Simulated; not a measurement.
# Collinear magnetic orders of Fe5Co3, part 2 of 2

Does Fe5Co3 prefer parallel or opposed moments?

Plane-wave spin-polarised DFT; first run at LDA; each input names its own settings.

So far. Step 2 (Run 1 (ferro ++++++++)): The run ends ferromagnetic, with moments up to 2.52 μB. Step 3 (Start 2: ferri +−−−−−−+): The run ends ferromagnetic, with moments up to 2.52 μB; some typed moments turned over.

## 5. Run 4 (antiferro q=(0,0,1/2) +−+−−++−+−−+−++−)

Level of this step: LDA; plane-wave spin-polarised DFT, collinear, default PAW files, self-consistent single point.

This order needs a doubled cell of 16 atoms.

File input.yaml:

```yaml
crystal:
  lattice:
    - [-2.770908, 2.770908, 2.770908]
    - [2.770908, -2.770908, 2.770908]
    - [5.541816, 5.541816, -5.541816]
  atoms:
    - { symbol: Fe, position: [0.0, 0.0, 0.0], spin: 2.8 }
    - { symbol: Fe, position: [0.0, 0.0, 0.5], spin: -2.8 }
    - { symbol: Fe, position: [0.0, 0.0, 0.25], spin: 2.8 }
    - { symbol: Fe, position: [0.0, 0.0, 0.75], spin: -2.8 }
    - { symbol: Fe, position: [0.0, 0.5, 0.0], spin: -2.8 }
    - { symbol: Fe, position: [0.0, 0.5, 0.5], spin: 2.8 }
    - { symbol: Fe, position: [0.5, 0.0, 0.0], spin: 2.8 }
    - { symbol: Fe, position: [0.5, 0.0, 0.5], spin: -2.8 }
    - { symbol: Fe, position: [0.5, 0.5, 0.25], spin: 2.8 }
    - { symbol: Fe, position: [0.5, 0.5, 0.75], spin: -2.8 }
    - { symbol: Co, position: [0.0, 0.5, 0.25], spin: -2.0 }
    - { symbol: Co, position: [0.0, 0.5, 0.75], spin: 2.0 }
    - { symbol: Co, position: [0.5, 0.5, 0.0], spin: -2.0 }
    - { symbol: Co, position: [0.5, 0.5, 0.5], spin: 2.0 }
    - { symbol: Co, position: [0.5, 0.0, 0.25], spin: 2.0 }
    - { symbol: Co, position: [0.5, 0.0, 0.75], spin: -2.0 }
magnetization:
  spin_polarized: true
kpoints:
  mp_grid: { grid: [10, 10, 5] }
hamiltonian:
  xc: lda
scf:
  occupations: { method: fermi_dirac, width: 0.1 }
  lower_state_search: "off"
checkpoint:
  write: ground.run
  compress: false
  write_wavefunctions: false
  write_every: 100000
```

Run with:

```console
dft run input.yaml --threads 4 --pin off --max-ram 8192MiB --backend cpu --events-out ev --progress --plain --runs-dir out
```

Numbers of over 12 decimals in the logs are rounded to 6 here.

Output:

```text
Engine: dft, aarch64-unknown-linux-gnu
Pseudopotentials: kind: paw
Pseudopotential: Fe, paw, valence charge 16, recommended cutoff 420 eV (normal), Fe.paw
Pseudopotential: Co, paw, valence charge 17, recommended cutoff 420 eV (normal), Co.paw
Functional definition: SPW92
  exchange = slater_x
  correlation = pw_c
Crystal: 16 atoms, lattice volume = 170.199 Å³
Basis set: ecut = 420 eV, 3275 PW (Γ)
Bands: 182, of which v1, the nominal top of the filled ones, is band 131 counted from 1 (130 counted from 0)
Symmetry: 1 space group operations
[...]
SCF iter  13: F=—  HF=-74573.136000 eV  |F-HF|=—  |Δ(HF+E_count)|=   3.52e-2  Δρ=1.84e-2 (↑1.84e-2 ↓1.84e-2)  dr2=3.38e-3  dr2_m=5.28e-1  M=0.000 μB ∫|m|=26.564 μB  β_m=0.30  ethr=1.32e-6  ⟨swp⟩=2.0  Hψ=68321  notcnv=0  defer=5718
SCF iter  14: F=—  HF=-74573.170539 eV  |F-HF|=—  |Δ(HF+E_count)|=   3.45e-2  Δρ=1.82e-2 (↑1.82e-2 ↓1.82e-2)  dr2=1.85e-3  dr2_m=5.14e-1  M=0.000 μB ∫|m|=26.483 μB  β_m=0.30  ethr=1.29e-6  ⟨swp⟩=2.0  Hψ=69131  notcnv=0  defer=5718
SCF iter  15: F=—  HF=-74573.203867 eV  |F-HF|=—  |Δ(HF+E_count)|=   3.33e-2  Δρ=1.81e-2 (↑1.81e-2 ↓1.81e-2)  dr2=5.61e-3  dr2_m=5.13e-1  M=0.000 μB ∫|m|=26.565 μB  β_m=0.30  ethr=7.05e-7  ⟨swp⟩=2.2  Hψ=74128  notcnv=0  defer=5718
```

The job ended after 6.5 min (4 threads of Arm Neoverse V1, shared host; peak memory 6.2 GiB).

Residual by cycle:

cycle, log10 residual and a bar from the least value:
```
        1        1.2 #############################
        2        1.3 ##############################
        4        0.4 #######################
        5       -0.2 ###################
        6       -0.2 ###################
        7       -0.6 ################
        9       -1.5 #########
       10       -1.4 #########
       11       -2.5 ##
       12       -2.4 ##
       14       -2.7 
       15       -2.3 ####
```

The run was cut off at its time limit.

After 15 cycles the residual stands at 0.0056.

## 6. Run 5 (antiferro q=(1/2,1/2,1/2) +−+−−++−+−+−+−−+)

The cell is doubled to 16 atoms to hold this order.

File input.yaml:

```yaml
crystal:
  lattice:
    - [-5.541816, 5.541816, 5.541816]
    - [0.0, 0.0, 5.541816]
    - [0.0, 5.541816, 0.0]
  atoms:
    - { symbol: Fe, position: [0.0, 0.0, 0.0], spin: 2.8 }
    - { symbol: Fe, position: [0.5, 0.0, 0.0], spin: -2.8 }
    - { symbol: Fe, position: [0.75, 0.0, 0.5], spin: 2.8 }
    - { symbol: Fe, position: [0.25, 0.0, 0.5], spin: -2.8 }
    - { symbol: Fe, position: [0.75, 0.5, 0.0], spin: -2.8 }
    - { symbol: Fe, position: [0.25, 0.5, 0.0], spin: 2.8 }
    - { symbol: Fe, position: [0.25, 0.0, 0.0], spin: 2.8 }
    - { symbol: Fe, position: [0.75, 0.0, 0.0], spin: -2.8 }
    - { symbol: Fe, position: [0.75, 0.5, 0.5], spin: 2.8 }
    - { symbol: Fe, position: [0.25, 0.5, 0.5], spin: -2.8 }
    - { symbol: Co, position: [0.5, 0.5, 0.5], spin: 2.0 }
    - { symbol: Co, position: [0.0, 0.5, 0.5], spin: -2.0 }
    - { symbol: Co, position: [0.0, 0.5, 0.0], spin: 2.0 }
    - { symbol: Co, position: [0.5, 0.5, 0.0], spin: -2.0 }
    - { symbol: Co, position: [0.0, 0.0, 0.5], spin: -2.0 }
    - { symbol: Co, position: [0.5, 0.0, 0.5], spin: 2.0 }
magnetization:
  spin_polarized: true
kpoints:
  mp_grid: { grid: [5, 10, 10] }
hamiltonian:
  xc: lda
scf:
  occupations: { method: fermi_dirac, width: 0.1 }
  lower_state_search: "off"
checkpoint:
  write: ground.run
  compress: false
  write_wavefunctions: false
  write_every: 100000
```

Output:

```text
Engine: dft, aarch64-unknown-linux-gnu
Pseudopotentials: kind: paw
Pseudopotential: Fe, paw, valence charge 16, recommended cutoff 420 eV (normal), Fe.paw
Pseudopotential: Co, paw, valence charge 17, recommended cutoff 420 eV (normal), Co.paw
Functional definition: SPW92
  exchange = slater_x
  correlation = pw_c
Crystal: 16 atoms, lattice volume = 170.199 Å³
Basis set: ecut = 420 eV, 3287 PW (Γ)
Bands: 182, of which v1, the nominal top of the filled ones, is band 131 counted from 1 (130 counted from 0)
Symmetry: 8 space group operations
[...]
SCF iter  50: F=—  HF=-74573.144997 eV  |F-HF|=—  |Δ(HF+E_count)|=   2.97e-3  Δρ=2.51e-3 (↑2.51e-3 ↓2.51e-3)  dr2=3.01e-2  dr2_m=2.78e-3  M=0.000 μB ∫|m|=24.689 μB  β_m=0.49  ethr=1.11e-8  ⟨swp⟩=3.5  Hψ=23968  notcnv=0  defer=1394  recentre
SCF iter  51: F=—  HF=-74573.140650 eV  |F-HF|=—  |Δ(HF+E_count)|=   4.35e-3  Δρ=1.23e-3 (↑1.23e-3 ↓1.23e-3)  dr2=7.59e-3  dr2_m=6.51e-4  M=0.000 μB ∫|m|=25.124 μB  β_m=0.97  ethr=1.11e-8  ⟨swp⟩=4.0  Hψ=29639  notcnv=0  defer=1394
Error: SIGTERM received: cancelled by the caller after 51 completed SCF iterations
```

It took 6.4 min on 4 threads; peak memory 2.5 GiB.

Residual by cycle:

cycle, log10 residual and a bar from the least value:
```
        1        1.1 ##############################
        6       -0.6 #####################
       10       -2.3 ############
       15       -1.9 ##############
       19       -1.4 #################
       24       -2.7 ##########
       28       -4.1 ###
       33       -3.2 #######
       37       -3.6 #####
       42       -4.5 
       46       -1.6 ################
       51       -2.1 #############
```

The run was cut off at its time limit.

After 51 cycles the residual stands at 0.0076.

The program's message: “Error: SIGTERM received: cancelled by the caller after 51 completed SCF iterations”

## 7. Energies of the orders

Lowest of the starts tried; no proof of the ground state; «order kept» is no where a typed moment turned over or fell under 0.15 μB. Ranking, by row:

```csv
typed order,final state,order kept,energy over the lowest (meV an atom),energy (meV a magnetic atom),largest moment (μB),net moment (μB a cell),atoms
ferro ++++++++,ferromagnetic,yes,0,0,2.524,17.45,8
ferri +------+,ferromagnetic,no,0,0,2.524,-17.45,8
```

## 8. Outcome

```
lowest state found                : ferromagnetic (typed ferro ++++++++)
largest site moment in that state : 2.52 μB
net moment a cell in that state   : 17.4 μB
```

What this shows: Of the runs that finished, the ferromagnetic state from the start «ferro ++++++++» lies lowest, with moments up to 2.52 μB. 1 of 2 starts lost or turned typed moments, so their energies belong to the state reached, not the one typed. Not in the ranking, since the run did not finish: «antiferro q=(1/2,1/2,1/2) +−−+−++−+−+−−+−+», «antiferro q=(0,0,1/2) +−+−−++−+−−+−++−» and «antiferro q=(1/2,1/2,1/2) +−+−−++−+−+−+−−+».

What this leaves open: Only free energies at a smearing of 0.1 eV are compared; with states at the Fermi level the differences shift at zero width. Only the starts of this study were tried, which is no proof of the ground state: further patterns and wavevectors are not in the ranking. The cell is a computed entry of a database, at its computed volume; whether it is the phase that this substance takes at low temperature was not checked, so the results belong to this structure alone. The program's own search for lower states was off in the run that this rests on.

[Logs and program files are shortened in this print: banners, set-up blocks, solver, clock and traceback lines can be left out without a mark of their own.]

[Logs are printed without paths, hosts, clocks, repeated set-up lines and the standing remarks that a program may print on its own settings, such as how far it seeks lower states.]

[Hosts, paths, dates, database ids (printed as entryN), source tags and the programs' standing remarks are cut or masked in the printed files.]

[Where a cell is said to come from a database of computed structures, the database is the Materials Project.]
